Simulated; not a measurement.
# Formation energy and levels of the substitutional impurity Br_Cl in Na2MgCl4 (Pbam)

Aim: at which Fermi levels does Br_Cl in Na2MgCl4 (Pbam) change its charge? The model is a cell of 42 host atoms with 1 Cl taken out and 1 Br put in.

Calculated with an electronic-structure code; place-levels on PBEsol runs: charge-transition levels and formation energies with image-charge correction and potential alignment at the atomic sites.

### 1. Set-up

The cell holds 42 atoms: 12 Na, 6 Mg, 23 Cl and 1 Br. Its edges and angles: a = 6.880 Å, b = 11.789 Å, c = 11.377 Å, α = 90.0°, β = 90.0°, γ = 90.0°. It derives from Na2MgCl4 (space group Pbam). Nearest the centre at fractional (0.621, 0.304, 0.667): Br37 at 0.00 Å, Mg33 at 2.46 Å, Na16 at 2.78 Å, Na30 at 2.78 Å, Na17 at 2.78 Å, Na31 at 2.78 Å, Cl27 at 3.50 Å, Cl41 at 3.50 Å.

Screening for the image-charge correction: ε∞ = (2.70, 2.76, 2.77), ε0 = (6.43, 8.70, 6.62), computed on the host (DFPT, PBEsol).

The cell's shortest repeat is 6.9 Å.

### 2. What was run first

Levels follow from differences of total energies between charge states, each relaxed by itself.

The atoms start from small random displacements, which break the site symmetry. Forces are taken at one point at (¼, ¼, ¼). The cell holds 1 electron more than the neutral one, with a uniform background that keeps it neutral on the whole. The electron count is odd, so at least one spin is unpaired; this run locks the moment at 1 μB.

One state's input; the others differ in charge, spin, start and seed, and in occupations where the table says so.

File qm1_M1.relax/input.yaml:

```yaml
crystal:
  lattice:
    - [6.87985061, 0.0, 0.0]
    - [0.0, 11.78917421, 0.0]
    - [0.0, 0.0, 11.37719258]
  atoms:
    - { symbol: Na, position: [0.08588898, 0.6808967, 0.16666667] }
    - { symbol: Na, position: [0.91411102, 0.3191033, 0.16666667] }
[... 2 atom lines left out ...]
    - { symbol: Mg, position: [0.5, 0.5, 0.0] }
[... 3 atom lines left out ...]
    - { symbol: Cl, position: [0.62053902, 0.30368962, 0.0] }
[... 6 atom lines left out ...]
    - { symbol: Na, position: [0.91411102, 0.3191033, 0.5] }
    - { symbol: Na, position: [0.41411102, 0.1808967, 0.5] }
[... 1 atom line left out ...]
    - { symbol: Mg, position: [0.5, 0.5, 0.33333333] }
[... 3 atom lines left out ...]
    - { symbol: Cl, position: [0.62053902, 0.30368962, 0.33333333] }
[... 1 atom line left out ...]
    - { symbol: Cl, position: [0.23629736, 0.95598211, 0.5] }
    - { symbol: Cl, position: [0.76370264, 0.04401789, 0.5] }
    - { symbol: Cl, position: [0.73629736, 0.54401789, 0.5] }
    - { symbol: Cl, position: [0.26370264, 0.45598211, 0.5] }
[... 1 atom line left out ...]
    - { symbol: Na, position: [0.91411102, 0.3191033, 0.83333333] }
    - { symbol: Na, position: [0.41411102, 0.1808967, 0.83333333] }
[... 1 atom line left out ...]
    - { symbol: Mg, position: [0.5, 0.5, 0.66666667] }
    - { symbol: Mg, position: [0.0, 0.0, 0.66666667] }
    - { symbol: Cl, position: [0.12053902, 0.19631038, 0.66666667] }
[... 1 atom line left out ...]
    - { symbol: Br, position: [0.62053902, 0.30368962, 0.66666667] }
    - { symbol: Cl, position: [0.37946098, 0.69631038, 0.66666667] }
[... 1 atom line left out ...]
    - { symbol: Cl, position: [0.76370264, 0.04401789, 0.83333333] }
    - { symbol: Cl, position: [0.73629736, 0.54401789, 0.83333333] }
    - { symbol: Cl, position: [0.26370264, 0.45598211, 0.83333333] }
  host:
    repeats: [1, 1, 3]
    atoms:
      - { symbol: Na, position: [0.08588898, 0.6808967, 0.5] }
      - { symbol: Na, position: [0.91411102, 0.3191033, 0.5] }
      # ... 12 more atoms of the perfect host
total_charge: -1
basis:
  ecutwfc: 420
  xc_grid: 2
hamiltonian:
  xc: pbesol
kpoints:
  mp_grid: { grid: [1, 1, 1], shift: [0.25, 0.25, 0.25] }
magnetization:
  spin_polarized: true
  initial_magnetization: 1
  spin_locking: { lock_magnetization: hard }
scf:
  occupations: { method: fixed }
  max_iter: 100
output:
  forces: true
  charged_corrections:
    epsilon: [2.7, 2.76, 2.77]
    static_epsilon: [6.43, 8.7, 6.62]
    defect_position: [0.620101, 0.30343, 0.666667]
relax:
  f_tol: 0.03
  max_steps: 80
  random_displacement: { seed: 5092 }
checkpoint:
  write: "../qm1_M1.relax.run"
  compress: false
  write_wavefunctions: true
  write_every: 100000
```

Run with:

```
> dft run input.yaml --threads 2 --pin off --max-ram 3768MiB --backend cpu --events-out ev --progress --plain --runs-dir out
```

The run of this state that the levels use, under PBEsol:

File qm1_M1.point/input.yaml:

```yaml
crystal:
  checkpoint: "../qm1_M1.relax.run"
  host: checkpoint
total_charge: -1
basis:
  ecutwfc: 420
  xc_grid: 2
hamiltonian:
  xc: pbesol
kpoints:
  mp_grid: { grid: [1, 1, 1], shift: [0.25, 0.25, 0.25] }
magnetization:
  spin_polarized: true
  initial_magnetization: 1
  spin_locking: { lock_magnetization: hard }
scf:
  occupations: { method: fixed }
  max_iter: 100
output:
  forces: true
  eigenvalues: true
  charged_corrections:
    epsilon: [2.7, 2.76, 2.77]
    static_epsilon: [6.43, 8.7, 6.62]
    defect_position: [0.620101, 0.30343, 0.666667]
  eigenstates: { localisation: true }
  populations: true
  efg: {}
  band_densities: [{ bands: [v1, v1] }, { bands: [c1, c1] }]
  write_density: true
  write_potential: true
  volumetric_format: npy
checkpoint:
  read: "../qm1_M1.relax.run"
  write: "../qm1_M1.point.run"
  compress: false
  write_wavefunctions: false
  write_every: 100000
```

Relaxations under PBEsol at one point at (¼, ¼, ¼); times on 2 threads of Arm Neoverse V2, shared host:

| charge | moment (μB) | occupations | outcome | steps | largest displacement against the far atoms (Å) | time |
| --- | --- | --- | --- | --- | --- | --- |
| −1 | 1 | fixed | converged | 4 | 0.14 | 1.9 min |
| 0 | 0 | fixed | converged | 4 | 0.12 | 54 s |
| +1 | 1 | fixed | converged | 5 | 0.17 | 3.2 min |

Single points under PBEsol at one point at (¼, ¼, ¼); times on 2 threads of Arm Neoverse V2, shared host:

| charge | moment (μB) | occupations | outcome | time |
| --- | --- | --- | --- | --- |
| −1 | 1 | fixed | converged | 36 s |
| 0 | 0 | fixed | converged | 14 s |
| +1 | 1 | fixed | converged | 32 s |

Distances (Å) from Br37 to the nearest atoms after relaxation with PBEsol:

| charge | moment (μB) | 1. | 2. | 3. | 4. | 5. | 6. |
| --- | --- | --- | --- | --- | --- | --- | --- |
| −1 | 1 | Mg 2.61 | Na 2.86 | Na 2.86 | Na 2.86 | Na 2.86 | Cl 3.59 |
| 0 | 0 | Mg 2.59 | Na 2.85 | Na 2.85 | Na 2.86 | Na 2.86 | Cl 3.58 |
| +1 | 1 | Mg 2.70 | Na 2.87 | Na 2.89 | Na 2.90 | Na 2.90 | Cl 3.57 |

### 3. place-levels, PBEsol

A charged cell interacts with its images and the background, and its potential has another zero than the host's. place-levels removes the first by a point-charge model, screened by the static dielectric constant since the ions have relaxed around the charge, and the second by comparing potentials at atoms far from the defect.

The host is a run of the defect-free crystal in the same cutoffs, grids and k-points, so that basis and sampling errors cancel in part in the differences. Chemical potentials are energies per atom of Cl (Cl2 molecule) and Br (solid Br2 (Cmce)), run with the same functional and cutoff.

File levels.point.yaml:

```yaml
host:
  run: host.point.run
states: [qm1_M1.point.run, q0.point.run, qp1_M1.point.run]
geometry_from:
  qm1_M1.point.run: qm1_M1.relax.run
  q0.point.run: q0.relax.run
  qp1_M1.point.run: qp1_M1.relax.run
  host.point.run: host.relax.run
chemical_potentials:
  Cl:
    energy: -1060.711994
    dataset: "<sha256 of the dataset>"
  Br:
    energy: -2736.47272
    dataset: "<sha256 of the dataset>"
```

Run with:

```
> dft place-levels levels.point.yaml -- --threads 2 --pin off --max-ram 3768MiB
```

Numbers of over 12 decimals in the logs are rounded to 6 here.

The log of the run:

```text
[... repeated set-up lines and file paths are left out, and long positions are rounded to six places ...]
(+1/0) 0.000 eV above the valence edge (-0.137 eV without the band-filling correction), 4.915 eV under the conduction edge
(0/-1) 4.997 eV above the valence edge (+5.800 eV without the band-filling correction), in the conduction band
formation energy of charge +1: +0.739 eV with the Fermi level at the valence edge
formation energy of charge 0: +0.739 eV with the Fermi level at the valence edge
formation energy of charge -1: +5.736 eV with the Fermi level at the valence edge
  edges by pbesol of host.levels_from (<dir>), its mesh sampled to repeats of 13.30 Å (the valence edge +0.046 eV and the conduction edge -0.761 eV from those of the host's own run), gap 4.915 eV; the host is sampled to repeats of 13.30 Å
  the defect's cells are sampled to repeats of 13.30 Å, like sampling
  charge +1: -56395.8465 eV with its correction of +0.243 eV, at epsilon [6.43, 8.7, 6.62], aligned at sites: -0.0289 eV, mean over 36 atomic sites at or beyond 3.44 Å from the host's site at [0.6205, 0.3037, 0.6667] by the defect at [0.6201, 0.3034, 0.6667], [...]
  charge 0: +0.000 eV for its dipole among its images, +0.000 omitted
  charge -1: -56386.4868 eV with its correction of +0.147 eV, at epsilon [6.43, 8.7, 6.62], aligned at sites: +0.1243 eV, mean over 36 atomic sites at or beyond 3.44 Å from the host's site at [0.6205, 0.3037, 0.6667] by the defect at [0.6201, 0.3034, 0.6667], [...]
  of states[2] (qp1_M1.point.run): how wide its charge is, is not read beside other atoms or cores, and a band state would take no correction. [...]
  of states[1] (q0.point.run): its displacements don't fall off away from the defect: farther atoms stand 0.037 Å off the host's places. [...]
  of states[0] (qm1_M1.point.run): how wide its charge is, is not read beside other atoms or cores, and a band state would take no correction. [...]
Finding the band edges on the unit cell
Warning: crystal.symmetry: narrowed to the stabiliser of the k-point mesh — unitary ops 8 → 2; [...]
scf.lower_state_search is light: the run mostly follows only what its SCF or, in some runs, a test of equal spin channels shows. [...]
Engine: dft, aarch64-unknown-linux-gnu
Pseudopotentials: kind: paw
Pseudopotential: Na, paw, valence charge 9, recommended cutoff 420 eV (normal), Na.paw, content sha256 <sha256 of the dataset>
Pseudopotential: Mg, paw, valence charge 10, recommended cutoff 420 eV (normal), Mg.paw, content sha256 <sha256 of the dataset>
Pseudopotential: Cl, paw, valence charge 7, recommended cutoff 420 eV (normal), Cl.paw, content sha256 <sha256 of the dataset>
Functional definition: PBEsol
  name "PBEsol"
  cite "Perdew et al., Phys. Rev. Lett. 100, 136406 (2008) doi:10.1103/PhysRevLett.100.136406"
  cite "Perdew, Burke & Ernzerhof, Phys. Rev. Lett. 77, 3865 (1996) doi:10.1103/PhysRevLett.77.3865"
  parent pbesol
  exchange = pbesol_x
  correlation = pbesol_c
Crystal: 14 atoms, lattice volume = 307.593 Å³
Basis set: ecut = 420 eV, 5997 PW (Γ), exchange–correlation on 96×160×54 points (8 copies of the dense FFT grid, shifted against one another)
Bands: 70, of which v1, the nominal top of the filled ones, is band 56 counted from 1 (55 counted from 0)
Symmetry: 2 space group operations
k-points: 3
Non-local potential: Na, projectors of the file, l = 0: 3, l = 1: 2, l = 2: 1
Non-local potential: Mg, projectors of the file, l = 0: 3, l = 1: 2, l = 2: 1
Non-local potential: Cl, projectors of the file, l = 0: 2, l = 1: 2, l = 2: 2
PAW form: soft (Blöchl's): semilocal exchange-correlation on the pseudo side does not see the compensation charge
PAW frozen core: Na, regenerated for the run's functional, and the local potential with it (the file was generated under x = pbe(κ = 0.804, μ = 0.219515), c = pbe(β = 0.066725))
PAW frozen core: Mg, regenerated for the run's functional, and the local potential with it (the file was generated under x = pbe(κ = 0.804, μ = 0.219515), c = pbe(β = 0.066725))
PAW frozen core: Cl, regenerated for the run's functional, and the local potential with it (the file was generated under x = pbe(κ = 0.804, μ = 0.219515), c = pbe(β = 0.066725))
PAW one-centre angular grid: Na, 110 points (default); XC on 64 Gauss nodes
PAW one-centre angular grid: Mg, 110 points (default); XC on 64 Gauss nodes
PAW one-centre angular grid: Cl, 110 points (default); XC on 64 Gauss nodes
Initial density: superposition of atomic densities (neutral atoms: chi_scale 0, normalization atom), corrected by the library's trained network
Initial wavefunctions: pseudopotential atomic-orbital guess
Functional: x = pbesol(κ = 0.804, μ = 0.123457), c = pbesol(β = 0.046)
SCF iter   1: F=—  HF=-18239.723440 eV  |F-HF|=—  |Δ(HF+E_count)|=         —  Δρ=3.79e-3  dr2=5.54e-2  ethr=1.77e-3  ⟨swp⟩=5.7  Hψ=791  notcnv=0  defer=34
all-band conjugate gradients solve this SCF's bands
preconditioner: auto → Resta (q_TF=auto, 2.305 Å⁻¹)  ε∞=2.9  [insulator: Δε(μ)=5.666 eV  Ē_g=12.282 eV  n_scr=66 (ndim 8)  ℏωp=16.9 eV  f_vac=0.066  ε∞_Penn≈2.9]
SCF iter   2: F=—  HF=-18239.705904 eV  |F-HF|=—  |Δ(HF+E_count)|=   1.75e-2  Δρ=1.36e-3  dr2=7.08e-3  ethr=4.95e-5  ⟨swp⟩=2.0  Hψ=349  notcnv=0  defer=36
SCF iter   3: F=—  HF=-18239.704493 eV  |F-HF|=—  |Δ(HF+E_count)|=   1.41e-3  Δρ=3.78e-4  dr2=3.36e-4  ethr=6.32e-6  ⟨swp⟩=2.0  Hψ=308  notcnv=0  defer=36
SCF iter   4: F=—  HF=-18239.704597 eV  |F-HF|=—  |Δ(HF+E_count)|=   1.04e-4  Δρ=5.70e-5  dr2=8.64e-6  ethr=3.00e-7  ⟨swp⟩=3.0  Hψ=303  notcnv=0  defer=36
SCF iter   5: F=—  HF=-18239.704661 eV  |F-HF|=—  |Δ(HF+E_count)|=   6.37e-5  Δρ=1.90e-5  dr2=9.23e-7  ethr=7.71e-9  ⟨swp⟩=2.0  Hψ=347  notcnv=0  defer=31
SCF iter   6: F=-18239.704662 eV  HF=-18239.704662 eV  |F-HF|=2.16e-8  |Δ(HF+E_count)|=   1.16e-6  Δρ=2.82e-6  dr2=3.75e-8  ethr=8.93e-11  ⟨swp⟩=14.7  Hψ=1175  notcnv=0
SCF 1 converged in 6 iterations: F = -18239.704662 eV  dr2 = 3.75e-8
  greatest PAW one-centre occupation: 1.000 electrons in one spin orbital (limit 2), on the Mg atom at site 5 (counted from 0), in its partial waves of l = 0
NSCF: frozen V_eff on 112 k-points
NSCF: frozen V_eff on 112 k-points
[...]
SCF converged after 6 iterations
Free energy (F): -18239.704662 eV
Harris-Foulkes:  -18239.704662 eV  (|F-HF|=2.16e-8)
Internal energy: -18239.704662 eV  (E = F + TS)
E sigma→0 (E₀):  -18239.704662 eV
Fermi energy:    1.801955 eV
--- Per-component energies (eV) ---
  E_band       = -1725.237541
  E_kinetic    = 1929.821880
  E_local      = -10670.954910  (includes V_loc(G=0)·N_el)
  E_nonlocal   = 886.602596
  E_hartree    = 3784.587134
  E_xc         = -1063.184171
  E_vxc        = -1249.933853  (∫ρ·V_xc dr)
  E_paw        = -6711.949971  (= ΣΔE_a)
  E_vpaw       = -189.947171  (= ΣTr[D̂ρ^β])
  E_aug_tail   = 0.000681  (compensation charges beyond the density's cutoff)
  E_ewald      = -6395.591857
  E_core_change = 0.963956  (= ΣΔE_core)
  E_smearing   = -0.000000  (= −TS)
  E_closure    = -0.000000  (closes the sum)
  Σ components = -18239.704662   (vs F -18239.704662, Δ=0.00e0)
  [band-id]    e_kinetic+e_local+e_nonlocal+2·e_hartree+e_vxc+e_vpaw+e_augmentation_tail = -1725.236510   (vs E_band -1725.237541, Δ=1.03e-3)
--- Band table (eV) ---
  k-point 0: bands = ["-71.2507", "-71.2492", "-46.9983", "-46.9983", [... 62 left out ...] "10.5663", "10.7791", "11.5511", "11.5818"]
  k-point 1: bands = ["-71.2507", "-71.2491", "-46.9979", "-46.9978", [... 62 left out ...] "10.7708", "10.9640", "11.1813", "11.4195"]
  [... further k-points left out ...]
  band table: 70 of 70 bands, residual norms ≤ 1.0e-3 eV; checked for missing levels (by up to 7 random probe vectors, on a GPU possibly others besides, in at most 1 round, or by a solve in the whole basis): settled at every k-point
Analysis tables were printed to stdout; those that stand in <dir> are files there too
```

Wall time 4 min (2 threads of Arm Neoverse V2, shared host).

In the SCF lines HF is the Harris–Foulkes energy and dr2 the Hartree energy of the density residual, in eV; the loop may stop once dr2 is under the threshold and the program's other checks hold. Hψ counts applications of the Hamiltonian.

Levels between the charges placed, in eV above the valence top:

|  | gap (eV) | (+1/0) | (0/−1) |
| --- | --- | --- | --- |
| PBEsol | 4.91 | 0.00 | 5.00 |

Corrections by state:

| charge | moment (μB) | image terms and alignment (eV) | band filling (eV) | ε used | over the lowest of its charge, as the program ranks them, band filling apart (eV) |
| --- | --- | --- | --- | --- | --- |
| +1 | 1.0 | 0.243 | -0.137 | principal values (6.43, 6.62, 8.70) | 0.000 |
| 0 | 0.0 | 0.000 | - | - | 0.000 |
| −1 | 1.0 | 0.147 | -0.803 | principal values (6.43, 6.62, 8.70) | 0.000 |

From the program's caveats on the states, each cut to its opening words:

- charge +1 (1 μB), −1 (1 μB): how wide its charge is, is not read beside other atoms or cores, and a band state would take no correction
- charge +1 (1 μB): a band-filling correction moves a carrier to the host's band edge, which changes its energy by -0.137 eV
- charge +1 (1 μB): its alignment with the host at atomic sites is doubtful: the mean over the far sites moves by +0.0520 eV from their farther parts to their nearer, more than [...]
- charge +1 (1 μB): its displacements don't fall off away from the defect: farther atoms stand 0.029 Å off the host's places
- charge 0: its displacements don't fall off away from the defect: farther atoms stand 0.037 Å off the host's places
- charge −1 (1 μB): a band-filling correction moves a carrier to the host's band edge, which changes its energy by -0.803 eV
- charge −1 (1 μB): its alignment with the host at atomic sites is doubtful: the mean over the far sites moves by -0.1165 eV from their farther parts to their nearer, more than [...]
- charge −1 (1 μB): its displacements don't fall off away from the defect: farther atoms stand 0.027 Å off the host's places

Formation energies (eV), elemental references (Δμ(Cl) = 0.00 eV, Δμ(Br) = 0.00 eV):

| charge | Fermi level at the valence top | at the conduction bottom |
| --- | --- | --- |
| +1 | 0.74 | 5.65 |
| 0 | 0.74 | 0.74 |
| −1 | 5.74 | 0.82 |

### 4. Results

```yaml
gap_of_the_host: 4.91 eV (PBEsol)
level_plus_1_over_0: 0.00 eV above the valence top (-0.14 eV above the valence top without the band-filling term)
level_0_minus_1: 5.00 eV above the valence top, past the conduction bottom (5.80 eV above the valence top without the band-filling term)
lowest_of_the_charges_placed_just_above_the_valence_top_0p02_ev: 0
lowest_of_the_charges_placed_just_below_the_conduction_bottom_0p02_ev: 0
lowest_formation_energy_at_mid_gap_of_the_charges_run_elemental_references: 0.74 eV
```

What this shows: Of the charges placed (−1, 0 and +1), 0 is the lowest from 0.02 eV above the valence top to 0.02 eV below the conduction bottom, a gap of 4.91 eV. States placed: +1 at 1 μB; 0 at 0 μB; −1 at 1 μB. Other spin states or structures, where not listed, weren't placed. The program finds carriers beyond a band edge of the host and adds a band-filling term at charge −1 (-0.80 eV) and +1 (-0.14 eV); steps to such a charge show no bound level, and a defect level inside a band would be read the same way. Br is taken at its element; compounds, which aren't counted here, bound the chemical potentials and would shift these formation energies. The program doubts the alignment of potentials for at least one state, a sign that the cell is small. Keep in mind: one k-point off the zone centre stands for the whole zone; the images are only 6.9 Å apart; PBEsol makes the gap too small and tends to spread out bound carriers; where a gas molecule sets a chemical potential or the host's formation energy, its binding is uncorrected.

[Logs are printed without paths, hosts, clocks, repeated set-up lines and the standing remarks that a program may print on its own settings, such as how far it seeks lower states.]

[Hosts, paths, dates, database ids (printed as entryN), source tags and the programs' standing remarks are cut or masked in the printed files.]

[Where a table of states has a column of steps, it counts the stored structures, which are thinned; the runs took as many ionic steps or more.]

[A defect's name tells the site on which it was built; relaxed atoms can leave that site.]

[For some hosts the program warned that the k-mesh of the response run may be too coarse for force constants and the static dielectric constant; such warnings are not shown here.]
